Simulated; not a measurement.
## Al3GaN4 (Pm): the host for defect calculations

Aim: the runs on the perfect crystal Al3GaN4 (Pm) that a defect calculation needs first.

Program: an electronic-structure code. Level of theory: plane-wave PAW DFT, r2SCAN; relaxation of the host's cell and atoms; PAW set soft_1, in the first sound run; inputs show where later runs differ. Results are calculated unless marked as measured.

## Step 1: Set-up

Symmetry: Pm, No. 6, monoclinic system. The conventional cell has a = 5.038 Å, b = 3.125 Å, c = 5.411 Å, α = 90.00°, β = 90.04°, γ = 90.00°. Nearest to Al lie 4 N at 1.87 to 1.90 Å. Nearest to Al lie 4 N at 1.89 to 1.90 Å. Al has 4 N at 1.89 to 1.90 Å nearest. Nearest to Ga lie 4 N at 1.93 to 1.96 Å. N has 3 Al at 1.89 Å and 1 Ga at 1.96 Å nearest. N has 4 Al at 1.90 Å nearest. Farther neighbours and most contacts between anions are not listed.

As a file:

```xyz
8
Lattice="5.0377 0.0000 0.0000 0.0000 3.1254 0.0000 -0.0034 0.0000 5.4112" Properties=species:S:1:pos:R:3 pbc="T T T"
Al    2.5188    1.5627    0.9052
Al    0.0010    1.5627    4.5181
Al    0.0034    0.0000    1.7943
Ga    2.5152    0.0000    3.6047
N     0.5526    0.0000    3.6054
N     0.6170    1.5627    0.9046
N     3.1503    1.5627    4.5523
N     3.1400    0.0000    1.7601
```

## Step 2: Host cell relaxation

Cell and atoms are relaxed together, until forces and stress fall under their thresholds.

The input, cell/input.yaml:

```yaml
crystal:
  lattice:
    - [5.0376936, 0.0, 0.0]
    - [0.0, 3.1254378, 0.0]
    - [-0.003356, 0.0, 5.4111721]
  atoms:
    - { symbol: Al, position: [0.50009873, 0.5, 0.16728039] }
    - { symbol: Al, position: [0.00076357, 0.5, 0.83496431] }
    - { symbol: Al, position: [0.00088655, 0.0, 0.3315828] }
    - { symbol: Ga, position: [0.49971489, 0.0, 0.66616374] }
    - { symbol: "N", position: [0.11013543, 0.0, 0.66629554] }
    - { symbol: "N", position: [0.12258652, 0.5, 0.16717386] }
    - { symbol: "N", position: [0.62590355, 0.5, 0.84127752] }
    - { symbol: "N", position: [0.62350976, 0.0, 0.32526284] }
basis:
  ecutwfc: 500
  xc_grid: 2
hamiltonian:
  xc: r2scan
  pseudopotentials: { kind: paw, paw: { folder: soft_1 } }
kpoints:
  mp_grid: { grid: [6, 9, 5] }
scf:
  occupations: { method: fixed }
  max_iter: 100
relax:
  f_tol: 0.005
  max_steps: 60
  cell: {}
output:
  forces: true
  stress: true
checkpoint:
  write: "../cell.run"
  compress: false
  write_wavefunctions: false
  write_every: 100000
```

Launch:

```bash
dft run input.yaml --threads 4 --pin off --max-ram 15073MiB --backend cpu --events-out ev --progress --plain --runs-dir out
```

Numbers of over 12 decimals in the logs are rounded to 6 here.

Output:

```text
[... repeated set-up lines and file paths are left out, and long positions are rounded to six places ...]
Engine: dft, x86_64-unknown-linux-gnu
Pseudopotentials: kind: paw
Pseudopotential: Al, paw, valence charge 3, recommended cutoff 500 eV (meta_gga), soft_1/Al.paw
Pseudopotential: Ga, paw, valence charge 13, recommended cutoff 500 eV (meta_gga), soft_1/Ga.paw
Pseudopotential: N, paw, valence charge 5, recommended cutoff 500 eV (meta_gga), soft_1/N.paw
Functional definition: r2SCAN
  parameter k0 = 0.174
  parameter k1 = 0.065
  parameter a1 = 4.9479
  exchange = r2scan_x(k0 = k0, k1 = k1, a1 = a1)
  correlation = r2scan_c
Crystal: 8 atoms, lattice volume = 85.199 Å³
Basis set: ecut = 500 eV, 2167 PW (Γ), exchange–correlation on 80×48×80 points (8 copies of the dense FFT grid, shifted against one another)
Bands: 29, of which v1, the nominal top of the filled ones, is band 21 counted from 1 (20 counted from 0)
Symmetry: 2 space group operations
Space group: Pm (ITA 6), of the structure as read, at distance tolerance 4.4e-5 Å
k-points: 80 of 270 (time reversal used)
Non-local potential: Al, projectors of the file, l = 0: 2, l = 1: 2, l = 2: 1
Non-local potential: Ga, projectors of the file, l = 0: 2, l = 1: 2, l = 2: 3, l = 3: 1
Non-local potential: N, projectors of the file, l = 0: 2, l = 1: 2, l = 2: 1
PAW form: soft (Blöchl's): semilocal exchange-correlation on the pseudo side does not see the compensation charge
PAW frozen core: Al, regenerated for the run's functional (the file was generated under x = pbe(κ = 0.804, μ = 0.219515), c = pbe(β = 0.066725))
PAW frozen core: Ga, regenerated for the run's functional (the file was generated under x = pbe(κ = 0.804, μ = 0.219515), c = pbe(β = 0.066725))
PAW frozen core: N, regenerated for the run's functional (the file was generated under x = pbe(κ = 0.804, μ = 0.219515), c = pbe(β = 0.066725))
PAW one-centre angular grid: Al, 302 points (default); XC on 160 Gauss nodes
PAW one-centre angular grid: Ga, 590 points (default); XC on 160 Gauss nodes
PAW one-centre angular grid: N, 302 points (default); XC on 160 Gauss nodes
Initial density: superposition of atomic densities (chi_scale 0.1, normalization cell, long waves kept (reshape's long-wave potential 0.14 eV rms))
Initial wavefunctions: pseudopotential atomic-orbital guess
Functional: x = r2scan, c = r2scan; τ floored in thin density (d = 2e-4 eV/Å³)
SCF iter   1: F=—  HF=-6965.327014 eV  |F-HF|=—  |Δ(HF+E_count)|=         —  Δρ=1.33e-1  dr2=1.58e1  dr2_τ=1.82e0  ethr=3.10e-3  ⟨swp⟩=4.8  Hψ=8780  notcnv=0  defer=447
preconditioner: auto → Resta (q_TF=auto, 2.425 Å⁻¹)  ε∞=3.4  [insulator: Δε(μ)=4.808 eV  Ē_g=16.860 eV  n_scr=20 (ndim 8)  ℏωp=26.1 eV  f_vac=0.000  ε∞_Penn≈3.4]
SCF iter   2: F=—  HF=-6961.518186 eV  |F-HF|=—  |Δ(HF+E_count)|=    3.81e0  Δρ=5.04e-2  dr2=1.43e0  dr2_τ=3.10e-1  ethr=3.10e-3  ⟨swp⟩=3.0  Hψ=5198  notcnv=0  defer=471
SCF iter   3: F=—  HF=-6961.808700 eV  |F-HF|=—  |Δ(HF+E_count)|=   2.91e-1  Δρ=2.27e-2  dr2=3.13e-1  dr2_τ=1.73e-2  ethr=3.10e-3  ⟨swp⟩=3.0  Hψ=3142  notcnv=0  defer=379
automatic band count: iteration 3 solves 28 bands in place of 29: the levels show a gap, and the empty bands left out lie too high to hold charge; the band table lists the bands solved (type scf.n_extra_bands for more)
SCF iter   4: F=—  HF=-6961.814714 eV  |F-HF|=—  |Δ(HF+E_count)|=   6.01e-3  Δρ=3.51e-3  dr2=5.33e-3  dr2_τ=4.84e-4  ethr=7.46e-4  ⟨swp⟩=3.0  Hψ=3917  notcnv=0  defer=384
SCF iter   5: F=—  HF=-6961.816164 eV  |F-HF|=—  |Δ(HF+E_count)|=   1.45e-3  Δρ=9.38e-4  dr2=8.31e-4  dr2_τ=4.64e-5  ethr=1.27e-5  ⟨swp⟩=2.0  Hψ=3595  notcnv=0  defer=400
SCF iter   6: F=—  HF=-6961.815875 eV  |F-HF|=—  |Δ(HF+E_count)|=   2.89e-4  Δρ=3.46e-4  dr2=1.15e-4  dr2_τ=3.46e-6  ethr=1.98e-6  ⟨swp⟩=2.0  Hψ=3839  notcnv=0  defer=400
SCF iter   7: F=—  HF=-6961.815853 eV  |F-HF|=—  |Δ(HF+E_count)|=   2.10e-5  Δρ=7.32e-5  dr2=3.38e-6  dr2_τ=1.98e-7  ethr=2.74e-7  ⟨swp⟩=2.0  Hψ=3677  notcnv=0  defer=261
SCF iter   8: F=—  HF=-6961.815855 eV  |F-HF|=—  |Δ(HF+E_count)|=   1.96e-6  Δρ=4.39e-5  dr2=1.57e-6  dr2_τ=2.36e-7  ethr=8.05e-9  ⟨swp⟩=2.0  Hψ=3914  notcnv=0  defer=193
SCF iter   9: F=-6961.815855 eV  HF=-6961.815855 eV  |F-HF|=7.70e-9  |Δ(HF+E_count)|=   3.80e-7  Δρ=7.37e-6  dr2=4.79e-8  dr2_τ=5.38e-9  ethr=2.38e-10  ⟨swp⟩=2.8  Hψ=8353  notcnv=0
SCF 1 converged in 9 iterations: F = -6961.815855 eV  dr2 = 4.79e-8
  greatest PAW one-centre occupation: 0.994 electrons in one spin orbital (limit 2), on the Ga atom at site 3 (counted from 0), in its partial waves of l = 2
relax step   1: F+E_penalty+E_count = -6961.81585505 eV  Δ(F+E_penalty+E_count) = +0.000e0 eV  max|allowed force component| = 7.983e-2 eV/Å  Δτ_max = 0.0000 Å  P = -0.059 GPa  Ω = 85.199 Å³  (9 SCF iters, dr2 threshold 1.00e-7 eV, accepted)
[... the SCF cycles and remarks between the steps are left out from here to the last step ...]
relax step   2: F+E_penalty+E_count = -6961.81621319 eV  Δ(F+E_penalty+E_count) = -3.581e-4 eV  max|allowed force component| = 3.345e-2 eV/Å  Δτ_max = 0.0025 Å  P = -0.014 GPa  Ω = 85.181 Å³  energy of the carried Pulay correction = +6.350e-6 eV  (4 SCF iters, dr2 threshold 3.98e-7 eV, accepted)
relax step   3: F+E_penalty+E_count = -6961.81629295 eV  Δ(F+E_penalty+E_count) = -7.976e-5 eV  max|allowed force component| = 3.277e-3 eV/Å  Δτ_max = 0.0015 Å  P = +0.007 GPa  Ω = 85.173 Å³  energy of the carried Pulay correction = +9.282e-6 eV  (4 SCF iters, dr2 threshold 6.99e-8 eV, accepted)
Initial wavefunctions: pseudopotential atomic-orbital guess (no wavefunctions were taken with the density)
iter 1 solved again at ethr=5.10e-8 eV; its pass at ethr=3.10e-3 eV (dr2=2.14e-5 eV) is discarded
SCF iter   1: F=—  HF=-6961.816284 eV  |F-HF|=—  |Δ(HF+E_count)|=         —  Δρ=9.61e-6  dr2=5.05e-8  dr2_τ=3.22e-9  ethr=5.10e-8  ⟨swp⟩=3.0  Hψ=15188  notcnv=0  defer=476
SCF iter   2: F=—  HF=-6961.816282 eV  |F-HF|=—  |Δ(HF+E_count)|=   1.48e-6  Δρ=5.53e-6  dr2=1.90e-8  dr2_τ=6.32e-10  ethr=1.20e-10  ⟨swp⟩=2.1  Hψ=3539  notcnv=0  defer=434
SCF iter   3: F=—  HF=-6961.816282 eV  |F-HF|=—  |Δ(HF+E_count)|=   6.77e-9  Δρ=2.34e-6  dr2=3.35e-9  dr2_τ=1.03e-10  ethr=4.53e-11  ⟨swp⟩=2.9  Hψ=4041  notcnv=0  defer=434
SCF iter   4: F=—  HF=-6961.816282 eV  |F-HF|=—  |Δ(HF+E_count)|=  6.62e-10  Δρ=4.11e-7  dr2=1.12e-10  dr2_τ=4.30e-12  ethr=7.98e-12  ⟨swp⟩=2.0  Hψ=3696  notcnv=0  defer=434
SCF iter   5: F=-6961.816282 eV  HF=-6961.816282 eV  |F-HF|=1.18e-11  |Δ(HF+E_count)|=  5.37e-11  Δρ=1.39e-7  dr2=1.57e-11  dr2_τ=2.94e-12  ethr=1.00e-12  ⟨swp⟩=4.0  Hψ=7307  notcnv=0
SCF 4 converged in 5 iterations: F = -6961.816282 eV  dr2 = 1.57e-11
relax step   4: F+E_penalty+E_count = -6961.81628240 eV  Δ(F+E_penalty+E_count) = +1.055e-5 eV  max|allowed force component| = 3.258e-3 eV/Å  Δτ_max = 0.0000 Å  P = +0.007 GPa  Ω = 85.173 Å³  stress off target by 1.87e-2 GPa  SCF on the basis re-selected at this cell (its energy is not comparable with the rows above)  (5 SCF iters)
basis re-selected at this cell: Δ(F+E_penalty+E_count) = +1.055e-5 eV, ΔP = +0.000 GPa vs the last step (what re-selecting the basis moved, of the pressure what is left beyond the Pulay correction that the steps carried, after the strain that the cell walked [...]
SCF converged after 5 iterations
Free energy (F): -6961.816282 eV
Harris-Foulkes:  -6961.816282 eV  (|F-HF|=1.18e-11)
Internal energy: -6961.816282 eV  (E = F + TS)
E sigma→0 (E₀):  -6961.816282 eV
Fermi energy:    7.555846 eV
--- Per-component energies (eV) ---
  E_band       = 6.693269
  E_kinetic    = 714.040079
  E_local      = -2593.528072  (includes V_loc(G=0)·N_el)
  E_nonlocal   = 77.799466
  E_hartree    = 1401.089359
  E_xc         = -404.825941
  E_vxc        = -493.799610  (∫ρ·V_xc dr)
  E_paw        = -3956.661063  (= ΣΔE_a)
  E_vpaw       = -526.495380  (= ΣTr[D̂ρ^β])
  E_aug_tail   = 0.000064  (compensation charges beyond the density's cutoff)
  E_vtau       = 26.498027  (kinetic-family band-sum trace: ∫τ·v_τ [+ j·A + Jᵃ·Aᵃ] dr)
  E_ewald      = -2198.778525
  E_core_change = -0.951649  (= ΣΔE_core)
  E_smearing   = -0.000000  (= −TS)
  E_closure    = 0.000000  (closes the sum)
  Σ components = -6961.816282   (vs F -6961.816282, Δ=0.00e0)
--- Forces (eV/Å), atoms counted from 1 ---
  atom   1  Al     0.00192102     0.00000000     0.00185748
  atom   2  Al     0.00024266     0.00000000     0.00209383
  atom   3  Al    -0.00070763     0.00000000    -0.00217782
  atom   4  Ga    -0.00111632     0.00000000    -0.00062479
  atom   5  N     -0.00294963     0.00000000    -0.00048602
  atom   6  N     -0.00362297     0.00000000    -0.00132206
  atom   7  N     -0.00263388     0.00000000    -0.00112916
  atom   8  N     -0.00182687     0.00000000    -0.00155322
  max |Σ_I F_I| component: 1.07e-2 eV/Å
--- Stress (GPa, compression-positive) ---
        0.017459       0.000000      -0.004553
        0.000000       0.000650       0.000000
       -0.004542       0.000000       0.002478
  P = ⅓ Tr σ = 0.0069 GPa (0.069 kbar)
--- Relaxed structure (3 steps of the walk, 3 accepted, 1 SCFs on fresh bases) ---
  F+E_penalty+E_count = -6961.81628240 eV   max|allowed force component| = 3.258e-3 eV/Å   (the final SCF, on the basis selected at the relaxed cell)
  cell:  # Å, volume = 85.1731 Å³
    - [5.037937, 0, 6.313671061609545e-5]
    - [0, 3.124872, -1.1825792052286408e-19]
    - [-0.00328834, -2.0475312271700479e-19, 5.410250]
  atoms:
    - { symbol: Al, position: [0.500201, 0.5, 0.167258] }
    - { symbol: Al, position: [0.000678, 0.5, 0.834908] }
    - { symbol: Al, position: [0.000991, 0, 0.331636] }
    - { symbol: Ga, position: [0.499529, 0, 0.666217] }
    - { symbol: N, position: [0.110711, 0, 0.666310] }
    - { symbol: N, position: [0.122660, 0.5, 0.167131] }
    - { symbol: N, position: [0.625425, 0.5, 0.840689] }
    - { symbol: N, position: [0.623404, 2.2633370070959635e-19, 0.325852] }
```

Run time: 18 s. Hardware: 4 threads of Intel Xeon Platinum 8488C (Sapphire Rapids), shared host; peak memory 0.6 GiB; 68 s of CPU time.

Little changed from the start: no atom moved by 0.005 Å and no cell edge by 0.1 %.

This step gave:

```yaml
pressure: 0.006862 GPa
```

## Step 3: Dielectric tensors of the host

The response to a uniform electric field gives the electronic dielectric tensor.

This step: plane-wave PAW DFPT, PBEsol; dielectric tensors, Born charges and zone-centre modes of the host; PAW set soft_1.

The input, eps/input.yaml:

```yaml
crystal:
  lattice:
    - [5.0379367997, 0.0, 6.31367e-05]
    - [0.0, 3.1248715824, 0.0]
    - [-0.0032883445, 0.0, 5.4102499739]
  atoms:
    - { symbol: Al, position: [0.5002012431, 0.5, 0.1672583389] }
    - { symbol: Al, position: [0.0006777293, 0.5, 0.8349084646] }
    - { symbol: Al, position: [0.0009909916, 0.0, 0.3316356571] }
    - { symbol: Ga, position: [0.4995292868, 0.0, 0.6662167545] }
    - { symbol: "N", position: [0.110710754, 0.0, 0.6663104254] }
    - { symbol: "N", position: [0.1226597549, 0.5, 0.1671305307] }
    - { symbol: "N", position: [0.6254249339, 0.5, 0.840689242] }
    - { symbol: "N", position: [0.6234043064, 0.0, 0.3258515867] }
basis:
  ecutwfc: 420
hamiltonian:
  xc: pbesol
  pseudopotentials: { kind: paw, paw: { folder: soft_1 }, xc_functional: pbe }
kpoints:
  mp_grid: { grid: [5, 8, 5] }
scf:
  occupations: { method: fixed }
  max_iter: 100
phonons:
  method: dfpt
  dielectric: true
  rigid_motions: translations
```

Output:

```text
[...]
Crystal: 8 atoms, lattice volume = 85.173 Å³
Basis set: ecut = 420 eV, 1681 PW (Γ), exchange–correlation on 72×48×80 points (8 copies of the dense FFT grid, shifted against one another)
Bands: 29, of which v1, the nominal top of the filled ones, is band 21 counted from 1 (20 counted from 0)
Symmetry: 2 space group operations
k-points: 101 of 200 (irreducible under 1 space group operation, time reversal used)
[...]
SCF iter   1: F=—  HF=-6845.284928 eV  |F-HF|=—  |Δ(HF+E_count)|=         —  Δρ=1.26e-1  dr2=1.45e1  ethr=3.10e-3  ⟨swp⟩=4.7  Hψ=11015  notcnv=0  defer=578
[...]
SCF iter  13: F=-6840.702566 eV  HF=-6840.702566 eV  |F-HF|=0.00e0  |Δ(HF+E_count)|=  1.82e-11  Δρ=1.87e-7  dr2=2.41e-11  ethr=1.00e-12  ⟨swp⟩=12.2  Hψ=17957  notcnv=0
SCF 1 converged in 13 iterations: F = -6840.702566 eV  dr2 = 2.41e-11
[...]
NSCF: frozen V_eff on 8 k-points
DFPT response loops at Γ: preconditioner auto → Resta (q_TF=auto, 2.425 Å⁻¹)  ε∞=4.1 (no band partly filled); β = 1.00, the filter's whole step (`scf.mixing.beta` (0.50) is not read by the response loops at its default; [...]
── the response to a field inside a basis, on 6×8×6 k-points: an SCF that follows is theirs, and a resumed run solves both again ──
Bands: 22, of which v1, the nominal top of the filled ones, is band 21 counted from 1 (20 counted from 0)
k-points: 72 of 288 (time reversal used)
[...]
Eigensolver: Dense (72 Hₖ)
SCF iter   1: F=—  HF=-6840.682743 eV  |F-HF|=—  |Δ(HF+E_count)|=         —  Δρ=2.53e-4  dr2=1.45e-5  ethr=1.00e-1
[...]
SCF iter   4: F=-6840.682748 eV  HF=-6840.682748 eV  |F-HF|=2.95e-8  |Δ(HF+E_count)|=   8.14e-7  Δρ=5.59e-6  dr2=1.46e-8  ethr=7.25e-10
SCF 1 converged in 4 iterations: F = -6840.682748 eV  dr2 = 1.46e-8
DFPT response loops at Γ: preconditioner auto → none (the input reference at scf.mixing.eps_inf says where Resta's filter doesn't serve); β = 0.50; Broyden in place of MSR1
WARN: field response: ε∞ stands inside a basis, on 6×8×6 points; [...]
SCF converged after 13 iterations
Free energy (F): -6840.702566 eV
[...]
Internal energy: -6840.702566 eV  (E = F + TS)
E sigma→0 (E₀):  -6840.702566 eV
Fermi energy:    7.705306 eV
[...]
--- Band table (eV; the first three rows and the last of 101) ---
[...]
[... further k-points left out ...]
--- Phonons (Γ-DFPT): 24 representative perturbations + reference, on 101 of 200 k-points (Σ response iterations 79) ---
  k mesh reduced under 1 symmetry operation, with k and −k counted as one. Each operation leaves every solved perturbation unchanged. A smaller set is not considered because the run solves the response to a homogeneous field
  ASR residual: 1.220e-4 → 0.000e0 eV/Å²; symmetrization residual: 7.625e-6 eV/Å²
  ASR residual per site (eV/Å²): 1.22e-4 3.53e-5 2.22e-5 2.04e-5 8.98e-5 1.21e-4 7.67e-5 7.97e-5
  Γ frequencies (cm⁻¹): 0.00 0.00 0.00 170.85 196.65 220.81 244.09 306.67 350.76 416.01 488.25 513.43 577.62 594.02 602.52 635.32 643.91 651.03 657.97 673.00 673.38 707.32 714.03 730.31
  ε∞ (high-frequency dielectric tensor):
        4.979828     0.000000    -0.001758
        0.000000     4.782976    -0.000000
       -0.001758    -0.000000     4.788931
  ε⁰ (static dielectric tensor: ions relaxed, cell fixed):
        9.910082     0.000000    -0.003037
        0.000000     8.587891    -0.000000
       -0.003037    -0.000000     8.628701
  ε⁰ − ε∞ (ionic part):
        4.930254     0.000000    -0.001279
        0.000000     3.804915    -0.000000
       -0.001279    -0.000000     3.839769
  softest optical mode at Γ: 170.85 cm⁻¹; the repairs (sum rule, projections) moved no ω² at Γ by more than (2.48 cm⁻¹)²
  Born effective charges Z* (e; rows j = field, columns β = displacement):
    site 0:
         2.58198    0.00000    0.01431
         0.00000    2.50774   -0.00000
         0.02337   -0.00000    2.64516
    site 1:
         2.77101    0.00000   -0.16118
         0.00000    2.50129   -0.00000
         0.10167   -0.00000    2.54850
    site 2:
         2.74125    0.00000    0.15818
         0.00000    2.53814   -0.00000
        -0.10078   -0.00000    2.49496
    site 3:
         2.66567    0.00000   -0.00566
         0.00000    2.59962   -0.00000
        -0.01748   -0.00000    2.49242
    site 4:
        -2.72159   -0.00000    0.02134
        -0.00000   -2.47505    0.00000
        -0.00215    0.00000   -2.46564
    site 5:
        -2.68353   -0.00000   -0.02251
        -0.00000   -2.51908    0.00000
        -0.00108    0.00000   -2.53651
    site 6:
        -2.67307   -0.00000   -0.00623
        -0.00000   -2.67544    0.00000
        -0.04775    0.00000   -2.56468
    site 7:
        -2.68172   -0.00000    0.00177
        -0.00000   -2.47723    0.00000
         0.04420    0.00000   -2.61421
  Z* charge neutrality: 1.324e-2 e pre-enforcement
  solved inside a basis spanned on kpoints, on 6×8×6 k-points, its susceptibility summed on 8×12×6: ε∞ is read to err by 1.9e-2, Z* by 2.1e-2 e (field_mesh: kpoints solves on kpoints); Z* is corrected for what the basis lacks
  optical modes at Γ without the LO–TO term, one row a degenerate level:
      ω (cm⁻¹)  modes    IR ((D/Å)²/amu)
        170.85      1             0.0253
        196.65      1             0.0217
        220.81      1             0.0002
        244.09      1             0.2673
        306.67      1             0.0955
        350.76      1             0.4434
        416.01      1             1.1119
[...]
optical modes at Γ + LO–TO along q̂ = [1.0000, 0.0000, 0.0000]:
      ω (cm⁻¹)  modes    IR ((D/Å)²/amu)
[...]
optical modes at Γ + LO–TO along q̂ = [0.0000, 1.0000, 0.0000]:
      ω (cm⁻¹)  modes    IR ((D/Å)²/amu)
[...]
optical modes at Γ + LO–TO along q̂ = [0.0000, 0.0000, 1.0000]:
      ω (cm⁻¹)  modes    IR ((D/Å)²/amu)
[...]
577.62      1            13.8769
        594.03      1            49.2545
        611.36      1             3.6193
        635.98      1            10.2106
        643.91      1            22.7477
        657.97      1             2.9727
        669.24      1             1.1870
        673.38      1            21.1926
        707.00      1             0.0487
        713.45      1             0.4075
        727.85      1             1.7904
        861.04      1            60.5495
```

Elapsed: 2.4 min, on 4 threads; peak memory 1.4 GiB; 8.6 min of CPU time.

Reading the cycles: dr2 is the Hartree energy of the density residual (eV), the measure of convergence; HF is the Harris–Foulkes estimate of the energy, which meets the free energy F at convergence.

Electronic dielectric tensor:

```
4.98 0.00 0.00
0.00 4.78 0.00
0.00 0.00 4.79
```

Static dielectric tensor:

```
9.91 0.00 0.00
0.00 8.59 0.00
0.00 0.00 8.63
```

The principal values of the electronic dielectric tensor are 4.78, 4.79 and 4.98. The principal values of the static dielectric tensor are 8.59, 8.63 and 9.91.

(Continued in part 2 of 3.)

[Logs are printed without paths, hosts, clocks, repeated set-up lines and the standing remarks that a program may print on its own settings, such as how far it seeks lower states.]

[Hosts, paths, dates, database ids (printed as entryN), source tags and the programs' standing remarks are cut or masked in the printed files.]

[Runs of the host that timed out are not shown.]

[For some hosts the program warned that the k-mesh of the response run may be too coarse for force constants and the static dielectric constant; such warnings are not always shown.]
